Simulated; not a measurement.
**Tl_Mg (+1) in a 54-atom cell of MgO (Fm-3m)**

Aim: the structure, spin and electronic states of Tl_Mg in MgO (Fm-3m) with charge +1. The model is a cell of 54 host atoms with 1 Mg taken out and 1 Tl put in.

Method: plane-wave PAW DFT, r2SCAN; relaxation and single points of a defect supercell at fixed charge in a uniform background.

### 1. The structure

The cell holds 54 atoms: 26 Mg, 27 O and 1 Tl. Cell: a = 8.925 Å, b = 8.925 Å, c = 8.925 Å, α = 60.0°, β = 60.0°, γ = 60.0°. It derives from MgO (space group Fm-3m). Nearest the centre at fractional (0.667, 0.667, 0.333): Tl51 at 0.00 Å, O28 at 2.10 Å, O44 at 2.10 Å, O32 at 2.10 Å, O34 at 2.10 Å, O46 at 2.10 Å, O50 at 2.10 Å, Mg9 at 2.98 Å. The cell carries charge +1.

As a file:

```xyz
54
Lattice="0.0000 6.3112 6.3112 6.3112 0.0000 6.3112 6.3112 6.3112 0.0000" Properties=species:S:1:pos:R:3 pbc="T T T"
Mg    0.0000    0.0000    0.0000
O     2.1037    2.1037    2.1037
Mg    2.1037    2.1037    0.0000
O     4.2075    4.2075    2.1037
Mg    4.2075    4.2075    0.0000
O     6.3112    6.3112    2.1037
Mg    2.1037    0.0000    2.1037
O     4.2075    2.1037    4.2075
Mg    4.2075    2.1037    2.1037
O     6.3112    4.2075    4.2075
Mg    6.3112    4.2075    2.1037
O     8.4150    6.3112    4.2075
Mg    4.2075    0.0000    4.2075
O     6.3112    2.1037    6.3112
Mg    6.3112    2.1037    4.2075
O     8.4150    4.2075    6.3112
Mg    8.4150    4.2075    4.2075
O    10.5187    6.3112    6.3112
Mg    0.0000    2.1037    2.1037
O     2.1037    4.2075    4.2075
Mg    2.1037    4.2075    2.1037
O     4.2075    6.3112    4.2075
Mg    4.2075    6.3112    2.1037
O     6.3112    8.4150    4.2075
Mg    2.1037    2.1037    4.2075
O     4.2075    4.2075    6.3112
Mg    4.2075    4.2075    4.2075
O     6.3112    6.3112    6.3112
Mg    6.3112    6.3112    4.2075
O     8.4150    8.4150    6.3112
Mg    4.2075    2.1037    6.3112
O     6.3112    4.2075    8.4150
Mg    6.3112    4.2075    6.3112
O     8.4150    6.3112    8.4150
Mg    8.4150    6.3112    6.3112
O    10.5187    8.4150    8.4150
Mg    0.0000    4.2075    4.2075
O     2.1037    6.3112    6.3112
Mg    2.1037    6.3112    4.2075
O     4.2075    8.4150    6.3112
Mg    4.2075    8.4150    4.2075
O     6.3112   10.5187    6.3112
Mg    2.1037    4.2075    6.3112
O     4.2075    6.3112    8.4150
Mg    4.2075    6.3112    6.3112
O     6.3112    8.4150    8.4150
Mg    6.3112    8.4150    6.3112
O     8.4150   10.5187    8.4150
Mg    4.2075    4.2075    8.4150
O     6.3112    6.3112   10.5187
Tl    6.3112    6.3112    8.4150
O     8.4150    8.4150   10.5187
Mg    8.4150    8.4150    8.4150
O    10.5187   10.5187   10.5187
```

Screening for the image-charge correction: ε∞ = 3.24, ε0 = 10.37, from a response run on this crystal (DFPT, PBEsol) at that run's own cell.

The cell's shortest repeat is 8.9 Å.

### 2. Geometry, r2SCAN

Each atom starts 0.05 Å or so off its site in a random direction: a symmetric start keeps its symmetry, and would miss off-centre moves and Jahn–Teller distortions. Forces are taken at one point at (¼, ¼, ¼). The cell holds 1 electron fewer than the neutral one, with a uniform background that keeps it neutral on the whole.

qp1.relax/input.yaml

```yaml
crystal:
  lattice:
    - [0.0, 2.10374764, 2.10374764]
    - [2.10374764, 0.0, 2.10374764]
    - [2.10374764, 2.10374764, 0.0]
  atoms:
    - { symbol: Mg, position: [0.0, 0.0, 0.0] }
    - { symbol: O, position: [0.5, 0.5, 0.5] }
  supercell: [3, 3, 3]
  defects: [{ substitution: { at: 50, symbol: Tl } }]
total_charge: 1
basis:
  ecutwfc: 500
  xc_grid: 2
hamiltonian:
  xc: r2scan
  pseudopotentials: { kind: paw, paw: { folder: soft_1 } }
kpoints:
  mp_grid: { grid: [1, 1, 1], shift: [0.25, 0.25, 0.25] }
scf:
  occupations: { method: fixed }
  max_iter: 60
output:
  forces: true
  charged_corrections: { epsilon: 3.24, static_epsilon: 10.37 }
relax:
  f_tol: 0.02
  max_steps: 80
  random_displacement: { amplitude: 0.05, seed: 1861 }
checkpoint:
  write: "../qp1.relax.run"
  compress: false
  write_wavefunctions: true
  write_every: 100000
```

The run is started by

```console
> dft run input.yaml --threads 4 --pin off --max-ram 7536MiB --backend cpu --events-out ev --progress --plain --runs-dir out
```

Numbers of over 12 decimals in the logs are rounded to 6 here.

The log of the run:

```text
[... repeated set-up lines and file paths are left out, and long positions are rounded to six places ...]
Engine: dft, aarch64-unknown-linux-gnu
Pseudopotentials: kind: paw
Pseudopotential: Mg, paw, valence charge 10, recommended cutoff 500 eV (meta_gga), soft_1/Mg.paw
Pseudopotential: O, paw, valence charge 6, recommended cutoff 500 eV (meta_gga), soft_1/O.paw
Pseudopotential: Tl, paw, valence charge 13, recommended cutoff 500 eV (meta_gga), soft_1/Tl.paw
Functional definition: r2SCAN
  parameter k0 = 0.174
  parameter k1 = 0.065
  parameter a1 = 4.9479
  exchange = r2scan_x(k0 = k0, k1 = k1, a1 = a1)
  correlation = r2scan_c
Crystal: 54 atoms, lattice volume = 502.776 Å³
Basis set: ecut = 500 eV, 12675 PW (Γ), exchange–correlation on 144×144×144 points (8 copies of the dense FFT grid, shifted against one another)
Bands: 271, of which v1, the nominal top of the filled ones, is band 217 counted from 1 (216 counted from 0)
Symmetry: 1 space group operations
k-points: 1
Non-local potential: Mg, projectors of the file, l = 0: 3, l = 1: 2, l = 2: 1
Non-local potential: O, projectors of the file, l = 0: 2, l = 1: 2, l = 2: 1
Non-local potential: Tl, projectors of the file, l = 0: 2, l = 1: 2, l = 2: 2, l = 3: 1
PAW form: soft (Blöchl's): semilocal exchange-correlation on the pseudo side does not see the compensation charge
PAW frozen core: Mg, regenerated for the run's functional (the file was generated under x = pbe(κ = 0.804, μ = 0.219515), c = pbe(β = 0.066725))
PAW frozen core: O, regenerated for the run's functional (the file was generated under x = pbe(κ = 0.804, μ = 0.219515), c = pbe(β = 0.066725))
PAW frozen core: Tl, regenerated for the run's functional (the file was generated under x = pbe(κ = 0.804, μ = 0.219515), c = pbe(β = 0.066725))
PAW one-centre angular grid: Mg, 302 points (default); XC on 224 Gauss nodes
PAW one-centre angular grid: O, 302 points (default); XC on 160 Gauss nodes
PAW one-centre angular grid: Tl, 590 points (default); XC on 160 Gauss nodes
Initial density: superposition of atomic densities (chi_scale 0.1, normalization cell, long waves kept (reshape's long-wave potential 0.09 eV rms))
Initial wavefunctions: pseudopotential atomic-orbital guess
Functional: x = r2scan, c = r2scan; τ floored in thin density (d = 2e-4 eV/Å³)
SCF iter   1: F=—  HF=-76979.211159 eV  |F-HF|=—  |Δ(HF+E_count)|=         —  Δρ=8.43e-2  dr2=1.97e1  dr2_τ=2.02e0  ethr=3.10e-3  ⟨swp⟩=5.0  Hψ=780  notcnv=0  defer=52
preconditioner: auto → Resta (q_TF=auto, 2.662 Å⁻¹)  ε∞=3.1  [insulator: Δε(μ)=4.662 eV  Ē_g=17.249 eV  n_scr=168 (ndim 8)  ℏωp=24.9 eV  f_vac=0.000  ε∞_Penn≈3.1]
SCF iter   2: F=—  HF=-76985.569407 eV  |F-HF|=—  |Δ(HF+E_count)|=    6.36e0  Δρ=4.28e-2  dr2=5.73e0  dr2_τ=2.67e-1  ethr=3.10e-3  ⟨swp⟩=2.0  Hψ=484  notcnv=0  defer=51
SCF iter   3: F=—  HF=-76989.223755 eV  |F-HF|=—  |Δ(HF+E_count)|=    3.65e0  Δρ=8.82e-3  dr2=2.37e-1  dr2_τ=2.26e-2  ethr=1.32e-3  ⟨swp⟩=3.0  Hψ=417  notcnv=0  defer=52
SCF iter   4: F=—  HF=-76989.412712 eV  |F-HF|=—  |Δ(HF+E_count)|=   1.89e-1  Δρ=2.69e-3  dr2=2.69e-2  dr2_τ=3.38e-3  ethr=5.45e-5  ⟨swp⟩=2.0  Hψ=373  notcnv=0  defer=52
SCF iter   5: F=—  HF=-76989.410907 eV  |F-HF|=—  |Δ(HF+E_count)|=   1.81e-3  Δρ=8.01e-4  dr2=1.75e-3  dr2_τ=1.86e-4  ethr=6.21e-6  ⟨swp⟩=2.0  Hψ=338  notcnv=0  defer=52
SCF iter   6: F=—  HF=-76989.413427 eV  |F-HF|=—  |Δ(HF+E_count)|=   2.52e-3  Δρ=2.00e-4  dr2=1.35e-4  dr2_τ=1.56e-5  ethr=4.04e-7  ⟨swp⟩=2.0  Hψ=338  notcnv=0  defer=52
SCF iter   7: F=-76989.413461 eV  HF=-76989.413457 eV  |F-HF|=3.42e-6  |Δ(HF+E_count)|=   3.03e-5  Δρ=5.26e-5  dr2=7.39e-6  dr2_τ=1.31e-6  ethr=2.30e-9  ⟨swp⟩=3.0  Hψ=934  notcnv=0
SCF 1 converged in 7 iterations: F = -76989.413461 eV  dr2 = 7.39e-6
  greatest PAW one-centre occupation: 1.000 electrons in one spin orbital (limit 2), on the Mg atom at site 42 (counted from 0), in its partial waves of l = 0
relax step   1: F+E_penalty+E_count = -76989.41346088 eV  Δ(F+E_penalty+E_count) = +0.000e0 eV  max|allowed force component| = 3.447e0 eV/Å  Δτ_max = 0.0000 Å  (7 SCF iters, dr2 threshold 1.00e-5 eV, accepted)
[... the SCF cycles and remarks between the steps are left out from here to the last step ...]
relax step   2: F+E_penalty+E_count = -76991.12383455 eV  Δ(F+E_penalty+E_count) = -1.710e0 eV  max|allowed force component| = 7.243e-1 eV/Å  Δτ_max = 0.1229 Å  (6 SCF iters, dr2 threshold 1.00e-4 eV, accepted)
relax step   3: F+E_penalty+E_count = -76991.44627355 eV  Δ(F+E_penalty+E_count) = -3.224e-1 eV  max|allowed force component| = 4.527e-2 eV/Å  Δτ_max = 0.0535 Å  (6 SCF iters, dr2 threshold 3.28e-5 eV, accepted)
relax step   4: F+E_penalty+E_count = -76991.44006970 eV  Δ(F+E_penalty+E_count) = +6.204e-3 eV  max|allowed force component| = 1.673e-1 eV/Å  Δτ_max = 0.0235 Å  (7 SCF iters, rejected (line search))
SCF iter   1: F=—  HF=-76991.449744 eV  |F-HF|=—  |Δ(HF+E_count)|=         —  Δρ=9.87e-4  dr2=3.09e-3  dr2_τ=6.61e-2  ethr=6.24e-6  ⟨swp⟩=5.0  Hψ=489  notcnv=0  defer=52
SCF iter   2: F=—  HF=-76991.447285 eV  |F-HF|=—  |Δ(HF+E_count)|=   2.46e-3  Δρ=5.51e-4  dr2=1.10e-3  dr2_τ=8.67e-5  ethr=7.13e-7  ⟨swp⟩=2.0  Hψ=405  notcnv=0  defer=52
SCF iter   3: F=—  HF=-76991.447366 eV  |F-HF|=—  |Δ(HF+E_count)|=   8.13e-5  Δρ=1.79e-4  dr2=9.54e-5  dr2_τ=2.33e-5  ethr=2.53e-7  ⟨swp⟩=2.0  Hψ=433  notcnv=0  defer=52
SCF iter   4: F=—  HF=-76991.447960 eV  |F-HF|=—  |Δ(HF+E_count)|=   5.95e-4  Δρ=6.49e-5  dr2=9.93e-6  dr2_τ=1.55e-6  ethr=2.20e-8  ⟨swp⟩=2.0  Hψ=335  notcnv=0  defer=49
SCF iter   5: F=—  HF=-76991.447967 eV  |F-HF|=—  |Δ(HF+E_count)|=   6.47e-6  Δρ=3.06e-5  dr2=2.42e-6  dr2_τ=2.67e-7  ethr=2.29e-9  ⟨swp⟩=2.0  Hψ=335  notcnv=0  defer=49
SCF iter   6: F=—  HF=-76991.447969 eV  |F-HF|=—  |Δ(HF+E_count)|=   1.78e-6  Δρ=9.09e-6  dr2=2.99e-7  dr2_τ=3.71e-8  ethr=5.57e-10  ⟨swp⟩=2.0  Hψ=335  notcnv=0  defer=50
SCF iter   7: F=-76991.447969 eV  HF=-76991.447969 eV  |F-HF|=1.51e-9  |Δ(HF+E_count)|=   5.32e-8  Δρ=2.69e-6  dr2=1.81e-8  dr2_τ=2.49e-9  ethr=2.30e-11  ⟨swp⟩=4.0  Hψ=822  notcnv=0
SCF 5 converged in 7 iterations: F = -76991.447969 eV  dr2 = 1.81e-8
relax step   5: F+E_penalty+E_count = -76991.44796869 eV  Δ(F+E_penalty+E_count) = -1.695e-3 eV  max|allowed force component| = 1.403e-2 eV/Å  Δτ_max = 0.0059 Å  (7 SCF iters, accepted)
NSCF: frozen V_eff on 1 k-points
the band table was solved once a step of the walk had ended and its energy, with any forces and stress, was formed, with the checks that follow a solve (1124 applications of the Hamiltonian). They found nothing against the state; [...]
iter 1 solved again at ethr=4.21e-12 eV; its pass at ethr=3.10e-3 eV (dr2=1.83e-8 eV) is discarded
SCF iter   1: F=—  HF=-76991.447969 eV  |F-HF|=—  |Δ(HF+E_count)|=         —  Δρ=2.69e-6  dr2=1.81e-8  dr2_τ=2.49e-9  ethr=4.21e-12  ⟨swp⟩=1.0  Hψ=753  notcnv=0
SCF iter   2: F=-76991.447969 eV  HF=-76991.447969 eV  |F-HF|=2.63e-9  |Δ(HF+E_count)|=   4.51e-9  Δρ=1.24e-6  dr2=3.35e-9  dr2_τ=6.21e-10  ethr=4.18e-12  ⟨swp⟩=3.0  Hψ=605  notcnv=0
SCF 6 converged in 2 iterations: F = -76991.447969 eV  dr2 = 3.35e-9
NSCF: frozen V_eff on 1 k-points
the band table was solved once a step of the walk had ended and its energy, with any forces and stress, was formed, with the checks that follow a solve (793 applications of the Hamiltonian). They found nothing against the state; [...]
SCF converged after 2 iterations
Free energy (F): -76991.447969 eV
Harris-Foulkes:  -76991.447969 eV  (|F-HF|=2.63e-9)
Internal energy: -76991.447969 eV  (E = F + TS)
E sigma→0 (E₀):  -76991.447969 eV
Fermi energy:    8.085759 eV
--- Per-component energies (eV) ---
  E_band       = -7946.835701
  E_kinetic    = 6801.086397
  E_local      = -44651.130415  (includes V_loc(G=0)·N_el)
  E_nonlocal   = 6785.997714
  E_hartree    = 14887.714838
  E_xc         = -2799.648916
  E_vxc        = -3916.848696  (∫ρ·V_xc dr)
  E_paw        = -22590.289051  (= ΣΔE_a)
  E_vpaw       = -2991.724505  (= ΣTr[D̂ρ^β])
  E_aug_tail   = 0.007376  (compensation charges beyond the density's cutoff)
  E_vtau       = 250.346830  (kinetic-family band-sum trace: ∫τ·v_τ [+ j·A + Jᵃ·Aᵃ] dr)
  E_ewald      = -35424.681645
  E_core_change = -0.504267  (= ΣΔE_core)
  E_smearing   = -0.000000  (= −TS)
  E_closure    = -0.000000  (closes the sum)
  E_deformation_potential = 18.765944  (in the stress; not in F)
  Σ components = -76991.447969   (vs F -76991.447969, Δ=0.00e0)
--- Forces (eV/Å), atoms counted from 1 ---
  atom   1  Mg    -0.00476421    -0.00114699     0.00356746
  atom   2  O      0.00276031    -0.00239960    -0.00313265
  [... 25 atoms left out ...]
  atom  28  O      0.00699462     0.00281142     0.00915972
  [... 3 atoms left out ...]
  atom  32  O     -0.00292059     0.01173026    -0.00214822
  [... 1 atom left out ...]
  atom  34  O     -0.00672841    -0.00018184     0.00329312
  atom  35  Mg     0.00947273     0.00332396    -0.00456263
  [... 8 atoms left out ...]
  atom  44  O      0.00673373    -0.00267474    -0.00062999
  [... 1 atom left out ...]
  atom  46  O      0.00345429    -0.01241717    -0.00015466
  atom  47  Mg     0.00114563     0.00416348    -0.00437978
  [... 2 atoms left out ...]
  atom  50  O     -0.00338693    -0.00724552    -0.00681333
  atom  51  Tl     0.00550682     0.00236918     0.00735625
  [... 1 atom left out ...]
  atom  53  Mg     0.00452218    -0.00588707    -0.00339468
  [... 1 atom left out ...]
  max |Σ_I F_I| component: 2.06e-2 eV/Å
--- Charged-cell corrections in eV (Makov–Payne, q = +1.000 e, ε = 10.370) ---
  F (periodic)     = -76991.447969  (uncorrected; the corrections below are reported, never added to it)
  E_corr1          = +0.252188  (monopole, q²α_M/2εL)
  F Makov-Payne    = -76991.195781  (F + E_corr1; no measured alignment; for a localised charge, not one spread in a band: unchecked)
  no potential alignment in this run, which stands beside a crystal: run the host's input off dft write-host-input, and read the two finished runs by dft place-levels (neither reads a slab, a wire or a sheet, whose cell leaves a vacuum)
--- Band table (eV) ---
  k-point 0: bands = ["-66.8062", "-66.8047", "-66.8041", "-66.8032", [... 263 left out ...] "21.6363", "21.6378", "21.7385", "21.8017"]
--- Relaxed structure (5 steps of the walk, 4 accepted, 0 SCFs on fresh bases) ---
  F+E_penalty+E_count = -76991.44796869 eV   max|allowed force component| = 1.403e-2 eV/Å
  atoms:
    - { symbol: Mg, position: [0.001132, 0.003246, -0.001917] }
    - { symbol: O, position: [0.165618, 0.167569, 0.166613] }
    [... 25 atoms left out ...]
    - { symbol: O, position: [0.491290, 0.493252, 0.507083] }
    [... 3 atoms left out ...]
    - { symbol: O, position: [0.491196, 0.841187, 0.159382] }
    [... 1 atom left out ...]
    - { symbol: O, position: [0.492091, 0.841844, 0.508040] }
    - { symbol: Mg, position: [0.326313, 0.667641, 0.672894] }
    [... 8 atoms left out ...]
    - { symbol: O, position: [0.839098, 0.493249, 0.159406] }
    [... 1 atom left out ...]
    - { symbol: O, position: [0.839953, 0.494031, 0.508023] }
    - { symbol: Mg, position: [0.665600, 0.328362, 0.672958] }
    [... 2 atoms left out ...]
    - { symbol: O, position: [0.839901, 0.841857, 0.160377] }
    - { symbol: Tl, position: [0.665598, 0.667551, 0.333675] }
    [... 1 atom left out ...]
    - { symbol: Mg, position: [0.665807, 0.667672, 0.672975] }
    [... 1 atom left out ...]
```

It took 66 s on 4 threads of Arm Neoverse V1, shared host; peak memory 1.5 GiB.

Relaxation path:

| step | energy less that of the first step (eV) | largest force component (eV/Å) |
| --- | --- | --- |
| 1 | 0.0000 | 3.4473 |
| 2 | -1.7104 | 0.7243 |
| 3 | -2.0328 | 0.0453 |
| 4 | -2.0266 | 0.1673 |
| 5 | -2.0345 | 0.0140 |

Relaxation step 4 was tried and not accepted.

The atoms that moved most (Å, from the sites as typed, ahead of the random displacement, the mean shift of all atoms taken out):

| atom | dx | dy | dz | length |
| --- | --- | --- | --- | --- |
| O46 | 0.005 | 0.097 | 0.005 | 0.097 |
| O32 | -0.005 | -0.097 | -0.005 | 0.097 |
| O44 | -0.097 | -0.005 | -0.005 | 0.097 |
| O28 | -0.006 | -0.006 | -0.097 | 0.097 |
| O50 | 0.006 | 0.006 | 0.096 | 0.097 |
| O34 | 0.096 | 0.005 | 0.005 | 0.097 |
| Mg15 | 0.002 | 0.039 | 0.038 | 0.054 |
| Mg53 | 0.038 | 0.039 | 0.002 | 0.054 |

The largest force component ends at 0.0140 eV/Å, within the tolerance of 0.02 eV/Å. The energy fell by 2.03 eV, counted from the randomly displaced start.

Neighbours of Tl51 at the end:

| atom | distance (Å) |
| --- | --- |
| O44 | 2.200 |
| O28 | 2.200 |
| O50 | 2.200 |
| O34 | 2.200 |
| O32 | 2.201 |
| O46 | 2.201 |
| Mg47 | 3.028 |
| Mg35 | 3.028 |
| Mg9 | 3.028 |
| Mg13 | 3.028 |
| Mg37 | 3.028 |
| Mg33 | 3.029 |
| Mg45 | 3.029 |
| Mg21 | 3.029 |
| Mg49 | 3.029 |
| Mg39 | 3.030 |

[end of part 1 of 2]

[Logs are printed without paths, hosts, clocks, repeated set-up lines and the standing remarks that a program may print on its own settings, such as how far it seeks lower states.]

[Hosts, paths, dates, database ids (printed as entryN), source tags and the programs' standing remarks are cut or masked in the printed files.]

[A defect's name tells the site on which it was built; relaxed atoms can leave that site.]

[For some hosts the program warned that the k-mesh of the response run may be too coarse for force constants and the static dielectric constant; such warnings are not shown here.]
